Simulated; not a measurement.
# Charge trapping in a frame of liquid (K,Li)2CO3 from 900 K (108 atoms)

Does an extra electron or hole in a frame of liquid (K,Li)2CO3 from 900 K (108 atoms) stay spread out, or do the atoms trap it?

Calculated with an electronic-structure code; Kohn-Sham DFT, RPBE, PAW (set soft_2), plane waves.

## (1) The starting structure

The cell holds 108 atoms: 18 C, 54 O, 14 K and 22 Li. Cell: a = 11.507 Å, b = 11.507 Å, c = 11.507 Å, α = 90.0°, β = 90.0°, γ = 90.0°. 14 K+, 22 Li+, 18 CO3 2- placed at random, at 1.94 g/cm³; overlaps pushed apart, then 10 ps at 1300 K with harmonic planar carbonate ions with charges +1 on C and -1 on O; Joung-Cheatham ions (J. Phys. Chem. B 112, 9020 (2008)); charges of ions scaled by 0.8. Snapshot after 20 ps at 900 K and fixed volume. The starting density is a measured one.

Limits known from the start: The starting topology of bonds comes from the classical model, and needn't be the one that DFT or experiment would give. Sampling is at Γ alone, for a cell whose shortest periodic width is 12 Å. The liquid is relaxed first, so the results are those of a frozen frame at zero temperature.

## (2) Single point at the start

The forces at the start show how far the geometry lies from a minimum of this functional.

Input file input.yaml:

```yaml
crystal:
  lattice:
    - [11.50726, 0.0, 0.0]
    - [0.0, 11.50726, 0.0]
    - [0.0, 0.0, 11.50726]
  atoms:
    - { symbol: C, position: [0.55066, 0.83296, 0.61875] }
    - { symbol: O, position: [0.66146, 0.80876, 0.65058] }
    - { symbol: O, position: [0.52007, 0.90358, 0.53864] }
    - { symbol: O, position: [0.47452, 0.80588, 0.70359] }
    - { symbol: C, position: [0.56231, 0.23168, 0.15705] }
    - { symbol: O, position: [0.57789, 0.33429, 0.18291] }
    - { symbol: O, position: [0.4706, 0.18127, 0.19897] }
    - { symbol: O, position: [0.65185, 0.17747, 0.11328] }
    - { symbol: C, position: [0.42851, 0.84178, 0.25524] }
    - { symbol: O, position: [0.37239, 0.81511, 0.34958] }
    - { symbol: O, position: [0.46221, 0.76998, 0.17459] }
    - { symbol: O, position: [0.40956, 0.94864, 0.2547] }
    - { symbol: C, position: [0.29961, 0.47938, 0.24133] }
    - { symbol: O, position: [0.26584, 0.5519, 0.31716] }
    - { symbol: O, position: [0.23922, 0.38116, 0.21662] }
    - { symbol: O, position: [0.38261, 0.51201, 0.17967] }
    - { symbol: C, position: [0.32743, 0.14, 0.49714] }
    - { symbol: O, position: [0.29838, 0.03259, 0.47191] }
    - { symbol: O, position: [0.38778, 0.20438, 0.43283] }
    - { symbol: O, position: [0.30593, 0.16381, 0.60534] }
    - { symbol: C, position: [0.8465, 0.15745, 0.7631] }
    - { symbol: O, position: [0.83209, 0.04613, 0.75242] }
    - { symbol: O, position: [0.92875, 0.19706, 0.69766] }
    - { symbol: O, position: [0.76931, 0.22978, 0.79737] }
    - { symbol: C, position: [0.09597, 0.87519, 0.67508] }
    - { symbol: O, position: [0.1981, 0.82423, 0.68864] }
    - { symbol: O, position: [0.04295, 0.87882, 0.77102] }
    - { symbol: O, position: [0.05813, 0.91874, 0.58818] }
    - { symbol: C, position: [0.69648, 0.66757, 0.31297] }
    - { symbol: O, position: [0.66091, 0.76119, 0.33029] }
    - { symbol: O, position: [0.64076, 0.60069, 0.24864] }
    - { symbol: O, position: [0.77785, 0.62563, 0.36766] }
    - { symbol: C, position: [0.72478, 0.90669, 0.02854] }
    - { symbol: O, position: [0.61924, 0.89782, 0.99759] }
    - { symbol: O, position: [0.72591, 0.90917, 0.14163] }
    - { symbol: O, position: [0.79499, 0.96965, 0.97618] }
    - { symbol: C, position: [0.05613, 0.91608, 0.24952] }
    - { symbol: O, position: [0.95133, 0.89842, 0.24988] }
    - { symbol: O, position: [0.09488, 0.01109, 0.29756] }
    - { symbol: O, position: [0.13184, 0.8347, 0.23531] }
    - { symbol: C, position: [0.07492, 0.194, 0.97351] }
    - { symbol: O, position: [0.02752, 0.28809, 0.02901] }
    - { symbol: O, position: [0.14192, 0.21145, 0.88566] }
    - { symbol: O, position: [0.07699, 0.10466, 0.02954] }
    - { symbol: C, position: [0.96452, 0.40314, 0.33325] }
    - { symbol: O, position: [0.85656, 0.38326, 0.3264] }
    - { symbol: O, position: [0.0386, 0.32688, 0.35734] }
    - { symbol: O, position: [0.00685, 0.49554, 0.29814] }
    - { symbol: C, position: [0.18286, 0.4913, 0.62021] }
    - { symbol: O, position: [0.21383, 0.39397, 0.57394] }
    - { symbol: O, position: [0.08166, 0.53923, 0.60366] }
    - { symbol: O, position: [0.26821, 0.53677, 0.67746] }
    - { symbol: C, position: [0.75392, 0.04584, 0.43882] }
    - { symbol: O, position: [0.80612, 0.13549, 0.46824] }
    - { symbol: O, position: [0.80356, 0.94754, 0.46097] }
    - { symbol: O, position: [0.70623, 0.07006, 0.34738] }
    - { symbol: C, position: [0.66564, 0.5805, 0.91437] }
    - { symbol: O, position: [0.73575, 0.64269, 0.96634] }
    - { symbol: O, position: [0.55926, 0.56792, 0.95641] }
    - { symbol: O, position: [0.70038, 0.53252, 0.82095] }
    - { symbol: C, position: [0.56603, 0.42659, 0.4868] }
    - { symbol: O, position: [0.63098, 0.34988, 0.42543] }
    - { symbol: O, position: [0.48233, 0.47158, 0.43286] }
    - { symbol: O, position: [0.55558, 0.40416, 0.58572] }
    - { symbol: C, position: [0.44587, 0.11022, 0.86105] }
    - { symbol: O, position: [0.44108, 0.22239, 0.85764] }
    - { symbol: O, position: [0.52646, 0.08507, 0.79069] }
    - { symbol: O, position: [0.35382, 0.04517, 0.85496] }
    - { symbol: C, position: [0.11631, 0.63361, 0.9874] }
    - { symbol: O, position: [0.2128, 0.67436, 0.97264] }
    - { symbol: O, position: [0.06183, 0.6359, 0.89367] }
    - { symbol: O, position: [0.09958, 0.56135, 0.06699] }
    - { symbol: K, position: [0.90526, 0.14076, 0.17241] }
    - { symbol: K, position: [0.29102, 0.37113, 0.99458] }
    - { symbol: K, position: [0.28937, 0.68731, 0.4999] }
    - { symbol: K, position: [0.87895, 0.66462, 0.15757] }
    - { symbol: K, position: [0.48952, 0.59023, 0.73562] }
    - { symbol: K, position: [0.60097, 0.15353, 0.59254] }
    [... 24 atom lines left out ...]
    - { symbol: Li, position: [0.18402, 0.65731, 0.77018] }
    - { symbol: Li, position: [0.73444, 0.23992, 0.33794] }
    - { symbol: Li, position: [0.67228, 0.95931, 0.82472] }
    - { symbol: Li, position: [0.26963, 0.19828, 0.78364] }
    - { symbol: Li, position: [0.68686, 0.46049, 0.32174] }
    - { symbol: Li, position: [0.3324, 0.95921, 0.64305] }
kpoints:
  mp_grid: { grid: [1, 1, 1] }
hamiltonian:
  xc: rpbe
scf:
  occupations: { method: fixed }
output:
  forces: true
```

The run is started by

```
$ dft run input.yaml --threads 4 --pin off --max-ram 8192MiB --backend cpu --events-out ev --progress --plain --runs-dir out
```

Numbers of over 12 decimals in the logs are rounded to 6 here.

The program printed:

```text
[...]
Pseudopotentials: kind: paw
Pseudopotential: C, paw, valence charge 4, recommended cutoff 420 eV (normal), C.paw
Pseudopotential: O, paw, valence charge 6, recommended cutoff 420 eV (normal), O.paw
Pseudopotential: K, paw, valence charge 9, recommended cutoff 420 eV (normal), K.paw
Pseudopotential: Li, paw, valence charge 3, recommended cutoff 420 eV (normal), Li.paw
[... 5 lines on functional and potentials left out ...]
Crystal: 108 atoms, lattice volume = 1523.757 Å³
Basis set: ecut = 420 eV, 29711 PW (Γ), exchange–correlation on 160×160×160 points (8 copies of the dense FFT grid, shifted against one another)
Bands: 402, of which v1, the nominal top of the filled ones, is band 294 counted from 1 (293 counted from 0)
Symmetry: 1 space group operations
Space group: P1 (ITA 1), of the structure as read, at distance tolerance 1.2e-4 Å
k-points: 1
[... 12 lines on functional and potentials left out ...]
Initial density: superposition of atomic densities (neutral atoms: chi_scale 0, normalization atom), corrected by the library's trained network
Initial wavefunctions: pseudopotential atomic-orbital guess
[...]
SCF iter   1: F=—  HF=-61426.976952 eV  |F-HF|=—  |Δ(HF+E_count)|=         —  Δρ=5.00e-3  dr2=4.95e-1  ethr=1.77e-3  ⟨swp⟩=5.0  Hψ=1262  notcnv=0  defer=103
preconditioner: auto → Resta (q_TF=auto, 2.328 Å⁻¹)  ε∞=2.8  [insulator: Δε(μ)=2.823 eV  Ē_g=16.219 eV  n_scr=340 (ndim 8)  ℏωp=21.6 eV  f_vac=0.181  ε∞_Penn≈2.8]
SCF iter   2: F=—  HF=-61426.898827 eV  |F-HF|=—  |Δ(HF+E_count)|=   7.81e-2  Δρ=2.47e-3  dr2=8.88e-2  ethr=8.42e-5  ⟨swp⟩=2.0  Hψ=566  notcnv=0  defer=106
SCF iter   3: F=—  HF=-61426.901914 eV  |F-HF|=—  |Δ(HF+E_count)|=   3.09e-3  Δρ=1.07e-3  dr2=2.65e-2  ethr=1.51e-5  ⟨swp⟩=3.0  Hψ=555  notcnv=0  defer=88
automatic band count: iteration 3 solves 384 bands in place of 402: the levels show a gap, and the empty bands left out lie too high to hold charge; the band table lists the bands solved (type scf.n_extra_bands for more)
SCF iter   4: F=—  HF=-61426.901347 eV  |F-HF|=—  |Δ(HF+E_count)|=   5.67e-4  Δρ=3.94e-4  dr2=3.04e-3  ethr=4.51e-6  ⟨swp⟩=2.0  Hψ=529  notcnv=0  defer=88
SCF iter   5: F=—  HF=-61426.901498 eV  |F-HF|=—  |Δ(HF+E_count)|=   1.50e-4  Δρ=2.38e-4  dr2=7.70e-4  ethr=5.17e-7  ⟨swp⟩=2.0  Hψ=559  notcnv=0  defer=88
[...]
SCF iter   9: F=—  HF=-61426.901762 eV  |F-HF|=—  |Δ(HF+E_count)|=   1.27e-6  Δρ=4.08e-6  dr2=2.24e-7  ethr=2.57e-10  ⟨swp⟩=2.0  Hψ=592  notcnv=0  defer=88
SCF iter  10: F=-61426.901762 eV  HF=-61426.901762 eV  |F-HF|=2.03e-8  |Δ(HF+E_count)|=   1.24e-7  Δρ=2.18e-6  dr2=6.07e-8  ethr=1.70e-11  ⟨swp⟩=4.0  Hψ=1101  notcnv=0
SCF 1 converged in 10 iterations: F = -61426.901762 eV  dr2 = 6.07e-8
[...]
SCF converged after 10 iterations
Free energy (F): -61426.901762 eV
Harris-Foulkes:  -61426.901762 eV  (|F-HF|=2.03e-8)
Internal energy: -61426.901762 eV  (E = F + TS)
E sigma→0 (E₀):  -61426.901762 eV
Fermi energy:    3.349565 eV
--- Per-component energies (eV) ---
[...]
Σ components = -61426.901762   (vs F -61426.901762, Δ=0.00e0)
--- Forces (eV/Å), atoms counted from 1 ---
  atom   1  C     -0.09896857     0.56068618     6.23828186
  atom   2  O     -0.90759243     0.25266904    -2.20173763
  atom   3  O      0.71765303     0.00221660    -1.20543744
  atom   4  O      0.05213135     0.26324842    -2.40626675
[...]
atom 108  Li    -0.12651944    -0.42656682     0.26531956
  max |Σ_I F_I| component: 1.83e-4 eV/Å
```

It took 14 s on 4 threads of Arm Neoverse V2, shared host; peak memory 1.8 GiB; 51 s of CPU time.

The r.m.s. force at the start is 2.2 eV/Å.

## (3) Relaxation

With the cell held, the atoms are moved downhill towards a nearby minimum.

Input file input.yaml:

```yaml
crystal:
  lattice:
    - [11.50726, 0.0, 0.0]
    - [0.0, 11.50726, 0.0]
    - [0.0, 0.0, 11.50726]
  atoms:
    [... the 108 atom lines of step 2 ...]
kpoints:
  mp_grid: { grid: [1, 1, 1] }
hamiltonian:
  xc: rpbe
scf:
  occupations: { method: fixed }
output:
  forces: true
relax:
  f_tol: 0.06
  max_steps: 150
```

The program printed:

```text
[...]
Crystal: 108 atoms, lattice volume = 1523.757 Å³
Basis set: ecut = 420 eV, 29711 PW (Γ), exchange–correlation on 160×160×160 points (8 copies of the dense FFT grid, shifted against one another)
Bands: 402, of which v1, the nominal top of the filled ones, is band 294 counted from 1 (293 counted from 0)
Symmetry: 1 space group operations
[...]
k-points: 1
[...]
SCF iter   1: F=—  HF=-61426.976952 eV  |F-HF|=—  |Δ(HF+E_count)|=         —  Δρ=5.00e-3  dr2=4.95e-1  ethr=1.77e-3  ⟨swp⟩=5.0  Hψ=1262  notcnv=0  defer=103
[...]
SCF iter   6: F=-61426.901735 eV  HF=-61426.901713 eV  |F-HF|=2.22e-5  |Δ(HF+E_count)|=   2.56e-5  Δρ=7.39e-5  dr2=7.46e-5  ethr=1.53e-8  ⟨swp⟩=3.0  Hψ=1381  notcnv=0
SCF 1 converged in 6 iterations: F = -61426.901735 eV  dr2 = 7.46e-5
[...]
relax step   1: F+E_penalty+E_count = -61426.90173482 eV  Δ(F+E_penalty+E_count) = +0.000e0 eV  max|allowed force component| = 9.540e0 eV/Å  Δτ_max = 0.0000 Å  (6 SCF iters, dr2 threshold 9.00e-5 eV, accepted)
[... from here on, the SCF cycles and remarks between the steps are left out ...]
relax step   2: F+E_penalty+E_count = -61440.27269785 eV  Δ(F+E_penalty+E_count) = -1.337e1 eV  max|allowed force component| = 2.862e0 eV/Å  Δτ_max = 0.1948 Å  (7 SCF iters, dr2 threshold 1.00e-4 eV, accepted)
relax step   3: F+E_penalty+E_count = -61442.88316936 eV  Δ(F+E_penalty+E_count) = -2.610e0 eV  max|allowed force component| = 1.909e0 eV/Å  Δτ_max = 0.1980 Å  (7 SCF iters, dr2 threshold 1.00e-4 eV, accepted)
relax step   4: F+E_penalty+E_count = -61445.20301321 eV  Δ(F+E_penalty+E_count) = -2.320e0 eV  max|allowed force component| = 1.295e0 eV/Å  Δτ_max = 0.2000 Å  (7 SCF iters, dr2 threshold 1.00e-4 eV, accepted)
relax step   5: F+E_penalty+E_count = -61446.49893285 eV  Δ(F+E_penalty+E_count) = -1.296e0 eV  max|allowed force component| = 7.258e-1 eV/Å  Δτ_max = 0.2000 Å  (7 SCF iters, dr2 threshold 1.00e-4 eV, accepted)
relax step   6: F+E_penalty+E_count = -61447.31491750 eV  Δ(F+E_penalty+E_count) = -8.160e-1 eV  max|allowed force component| = 1.175e0 eV/Å  Δτ_max = 0.1989 Å  (7 SCF iters, dr2 threshold 1.00e-4 eV, accepted)
relax step   7: F+E_penalty+E_count = -61447.77220400 eV  Δ(F+E_penalty+E_count) = -4.573e-1 eV  max|allowed force component| = 9.229e-1 eV/Å  Δτ_max = 0.2000 Å  (7 SCF iters, dr2 threshold 1.00e-4 eV, accepted)
relax step   8: F+E_penalty+E_count = -61448.05986840 eV  Δ(F+E_penalty+E_count) = -2.877e-1 eV  max|allowed force component| = 3.968e-1 eV/Å  Δτ_max = 0.1960 Å  (7 SCF iters, dr2 threshold 1.00e-4 eV, accepted)
relax step   9: F+E_penalty+E_count = -61448.09019474 eV  Δ(F+E_penalty+E_count) = -3.033e-2 eV  max|allowed force component| = 1.181e0 eV/Å  Δτ_max = 0.1968 Å  (7 SCF iters, dr2 threshold 2.91e-5 eV, accepted)
relax step  10: F+E_penalty+E_count = -61448.42182958 eV  Δ(F+E_penalty+E_count) = -3.316e-1 eV  max|allowed force component| = 3.504e-1 eV/Å  Δτ_max = 0.2000 Å  (7 SCF iters, dr2 threshold 1.00e-4 eV, accepted)
relax step  11: F+E_penalty+E_count = -61448.63961726 eV  Δ(F+E_penalty+E_count) = -2.178e-1 eV  max|allowed force component| = 2.352e-1 eV/Å  Δτ_max = 0.2000 Å  (8 SCF iters, dr2 threshold 1.08e-5 eV, accepted)
relax step  12: F+E_penalty+E_count = -61448.80385036 eV  Δ(F+E_penalty+E_count) = -1.642e-1 eV  max|allowed force component| = 3.080e-1 eV/Å  Δτ_max = 0.1946 Å  (8 SCF iters, dr2 threshold 4.87e-6 eV, accepted)
relax step  13: F+E_penalty+E_count = -61449.00250069 eV  Δ(F+E_penalty+E_count) = -1.987e-1 eV  max|allowed force component| = 2.497e-1 eV/Å  Δτ_max = 0.2000 Å  (7 SCF iters, dr2 threshold 4.27e-5 eV, accepted)
relax step  14: F+E_penalty+E_count = -61449.14786261 eV  Δ(F+E_penalty+E_count) = -1.454e-1 eV  max|allowed force component| = 4.844e-1 eV/Å  Δτ_max = 0.1979 Å  (7 SCF iters, dr2 threshold 4.10e-5 eV, accepted)
relax step  15: F+E_penalty+E_count = -61449.24903159 eV  Δ(F+E_penalty+E_count) = -1.012e-1 eV  max|allowed force component| = 8.271e-1 eV/Å  Δτ_max = 0.1912 Å  (7 SCF iters, dr2 threshold 1.00e-4 eV, accepted)
relax step  16: F+E_penalty+E_count = -61449.31256023 eV  Δ(F+E_penalty+E_count) = -6.353e-2 eV  max|allowed force component| = 1.136e0 eV/Å  Δτ_max = 0.1943 Å  (7 SCF iters, dr2 threshold 1.00e-4 eV, accepted)
relax step  17: F+E_penalty+E_count = -61449.63038721 eV  Δ(F+E_penalty+E_count) = -3.178e-1 eV  max|allowed force component| = 4.602e-1 eV/Å  Δτ_max = 0.2000 Å  (7 SCF iters, dr2 threshold 1.00e-4 eV, accepted)
relax step  18: F+E_penalty+E_count = -61449.71235779 eV  Δ(F+E_penalty+E_count) = -8.197e-2 eV  max|allowed force component| = 1.833e-1 eV/Å  Δτ_max = 0.2000 Å  (7 SCF iters, dr2 threshold 3.48e-5 eV, accepted)
relax step  19: F+E_penalty+E_count = -61449.74319007 eV  Δ(F+E_penalty+E_count) = -3.083e-2 eV  max|allowed force component| = 1.121e-1 eV/Å  Δτ_max = 0.2000 Å  (7 SCF iters, dr2 threshold 5.33e-6 eV, accepted)
relax step  20: F+E_penalty+E_count = -61449.74646748 eV  Δ(F+E_penalty+E_count) = -3.277e-3 eV  max|allowed force component| = 8.165e-2 eV/Å  Δτ_max = 0.1147 Å  (9 SCF iters, accepted)
relax step  21: F+E_penalty+E_count = -61449.75302089 eV  Δ(F+E_penalty+E_count) = -6.553e-3 eV  max|allowed force component| = 1.193e-1 eV/Å  Δτ_max = 0.0780 Å  (8 SCF iters, accepted)
relax step  22: F+E_penalty+E_count = -61449.75241770 eV  Δ(F+E_penalty+E_count) = +6.032e-4 eV  max|allowed force component| = 7.800e-2 eV/Å  Δτ_max = 0.1117 Å  (7 SCF iters, dr2 threshold 7.56e-6 eV, rejected (line search))
relax step  23: F+E_penalty+E_count = -61449.75456778 eV  Δ(F+E_penalty+E_count) = -1.547e-3 eV  max|allowed force component| = 1.409e-1 eV/Å  Δτ_max = 0.0546 Å  (8 SCF iters, accepted)
relax step  24: F+E_penalty+E_count = -61449.75571791 eV  Δ(F+E_penalty+E_count) = -1.150e-3 eV  max|allowed force component| = 1.160e-1 eV/Å  Δτ_max = 0.0918 Å  (6 SCF iters, dr2 threshold 1.99e-5 eV, accepted)
relax step  25: F+E_penalty+E_count = -61449.75739063 eV  Δ(F+E_penalty+E_count) = -1.673e-3 eV  max|allowed force component| = 4.976e-2 eV/Å  Δτ_max = 0.0097 Å  (5 SCF iters, dr2 threshold 9.12e-6 eV, accepted)
relax step  26: F+E_penalty+E_count = -61449.75739086 eV  Δ(F+E_penalty+E_count) = -2.337e-7 eV  max|allowed force component| = 4.973e-2 eV/Å  Δτ_max = 0.0000 Å  (4 SCF iters, accepted)
SCF converged after 4 iterations
Free energy (F): -61449.757391 eV
[...]
Internal energy: -61449.757391 eV  (E = F + TS)
E sigma→0 (E₀):  -61449.757391 eV
Fermi energy:    2.623053 eV
[...]
Σ components = -61449.757391   (vs F -61449.757391, Δ=0.00e0)
--- Forces (eV/Å), atoms counted from 1 ---
  atom   1  C      0.00517635     0.02129336     0.02379163
  atom   2  O     -0.00589539    -0.00613498    -0.00969485
  atom   3  O     -0.00290861    -0.01206682    -0.00476549
  atom   4  O      0.00324925    -0.00405067    -0.00992916
[...]
atom 108  Li    -0.00186708     0.00043369     0.00046659
  max |Σ_I F_I| component: 1.65e-4 eV/Å
--- Relaxed structure (26 steps of the walk, 25 accepted, 0 SCFs on fresh bases) ---
  F+E_penalty+E_count = -61449.75739086 eV   max|allowed force component| = 4.973e-2 eV/Å
  atoms:
    - { symbol: C, position: [0.554634, 0.862636, 0.638191] }
    - { symbol: O, position: [0.653822, 0.832132, 0.686066] }
    - { symbol: O, position: [0.559268, 0.942245, 0.557242] }
    - { symbol: O, position: [0.458119, 0.813796, 0.668544] }
[...]
- { symbol: Li, position: [0.320052, 0.920219, 0.681542] }
```

It took 4.7 min on 4 threads; peak memory 1.8 GiB; 18 min of CPU time.

The relaxation converged after 26 steps, 22.9 eV below its start, with a largest force component of 0.050 eV/Å.

(Part 1 of 5 ends here.)

[Logs are printed without paths, hosts, clocks, repeated set-up lines and the standing remarks that a program may print on its own settings, such as how far it seeks lower states.]

[Hosts, paths, dates, database ids (printed as entryN), source tags and the programs' standing remarks are cut or masked in the printed files.]
